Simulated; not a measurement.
# Settings and their price: ThTi2O6 (C2/m) (216 atoms)

The cell holds 216 atoms: 24 Th, 48 Ti and 144 O. Cell: a = 19.644 Å, b = 11.472 Å, c = 14.072 Å, α = 90.0°, β = 118.8°, γ = 90.0°. It derives from ThTi2O6 (C2/m), repeated 2×3×2. ThTi2O6, space group C2/m, structure from the Crystallography Open Database, 2 x 3 x 2 conventional cells; every coordinate displaced by a Gaussian of 0.02 Å.

Geometry: as in the input.

Reference run: Kohn-Sham DFT, PBE, PAW (set soft_2), plane waves, cutoff 420 eV, Γ point, fermi-dirac smearing of 0.025 eV.

* r.m.s. force component: 0.8481 eV/Å
* pressure: 4.808 GPa
* gap (highest filled to lowest empty level): 3.119 eV
* SCF cycles: 10
* time: 7.3 s on 1 × NVIDIA H100 80GB HBM3 with 6 threads of AMD EPYC 7R13 (Zen 3), shared host

Q: Estimate how much each variant changes the results, and its time and memory.
- support functions low
- r2SCAN+rVV10 (500 eV)
- functional HSE06
- functional RPBE
- cutoff 300 eV
- own harder PAW set (930 eV)
- cutoff 600 eV
- k-mesh 2×2×2
- functional BLYP
- scf.occupations.method = "methfessel_paxton" and scf.occupations.width = 0.001

Each row is set against the plane-wave reference (Kohn-Sham DFT, PBE, PAW (set soft_2), plane waves; r.m.s. force component 0.848 eV/Å). Energies are set beside the reference only for runs with its functional, potentials and electron count. The program adds a Pulay correction for the finite basis to its stress, so pressure follows the cutoff otherwise than in a code without one. Times are for 1 × NVIDIA H100 80GB HBM3 with 6 threads of AMD EPYC 7R13 (Zen 3), shared host. The reference's time includes grids, which some other runs skip.

```csv
run,"Δ force, r.m.s. (meV/Å)",share of r.m.s. force (%),Δ energy (meV/atom),Δ pressure (GPa),Δ gap (eV),cycles,time,host memory (GiB),planned on the GPU (GiB)
reference,-,-,-,-,-,10,7.3 s,2.0,9.7
support functions low,1.49,0.176,-5.49,-0.0226,-2.0e-4,10,19 s,3.3,9.3
r2SCAN+rVV10 (500 eV),88.0,10.4,-,-4.55,0.373,12,16 s,2.7,12
functional HSE06,180,21.2,-,-5.43,1.58,26,5.6 min,17,14
functional RPBE,51.9,6.12,-,4.00,0.0321,11,6.9 s,2.0,9.7
cutoff 300 eV,100,11.8,340,-0.849,-0.016,11,5.8 s,1.6,7.2
own harder PAW set (930 eV),4.15,0.489,-,0.0526,-0.0061,16,21 s,6.1,26
cutoff 600 eV,1.17,0.138,-4.40,-0.0171,-3.0e-4,10,8.7 s,2.7,14
k-mesh 2×2×2,14.3,1.68,2.01,0.0663,-0.0309,10,27 s,10.0,61
functional BLYP,40.3,4.75,-,5.23,-0.0051,12,7 s,2.0,9.7
scf.occupations.method = "methfessel_paxton" and scf.occupations.width = 0.001,0.004,5.0e-4,0,0,0,10,6.9 s,2.0,9.7
```

Among the changes of functional, dispersion, potentials or spin set against this reference, functional HSE06 moves the forces most, by 180 meV/Å r.m.s. (21 %). Among numerical settings the force difference runs from 0.004 meV/Å (scf.occupations.method = "methfessel_paxton" and scf.occupations.width = 0.001) to 100 meV/Å (cutoff 300 eV). The tighter setting k-mesh 2×2×2 moves forces by 1.7 %, so the reference isn't converged in that respect. At 216 atoms the run with support functions low takes roughly 2.6 times the time of plane waves (whose run also made extra analyses, so the like-for-like ratio is larger), in 10 SCF cycles against 10. Differences between support functions and plane waves include what basis error the plane-wave run still has. The gap changes by +1.58 eV with HSE06. 

[Logs are printed without paths, hosts, clocks, repeated set-up lines and the standing remarks that a program may print on its own settings, such as how far it seeks lower states.]

[Hosts, paths, dates, database ids (printed as entryN), source tags and the programs' standing remarks are cut or masked in the printed files.]
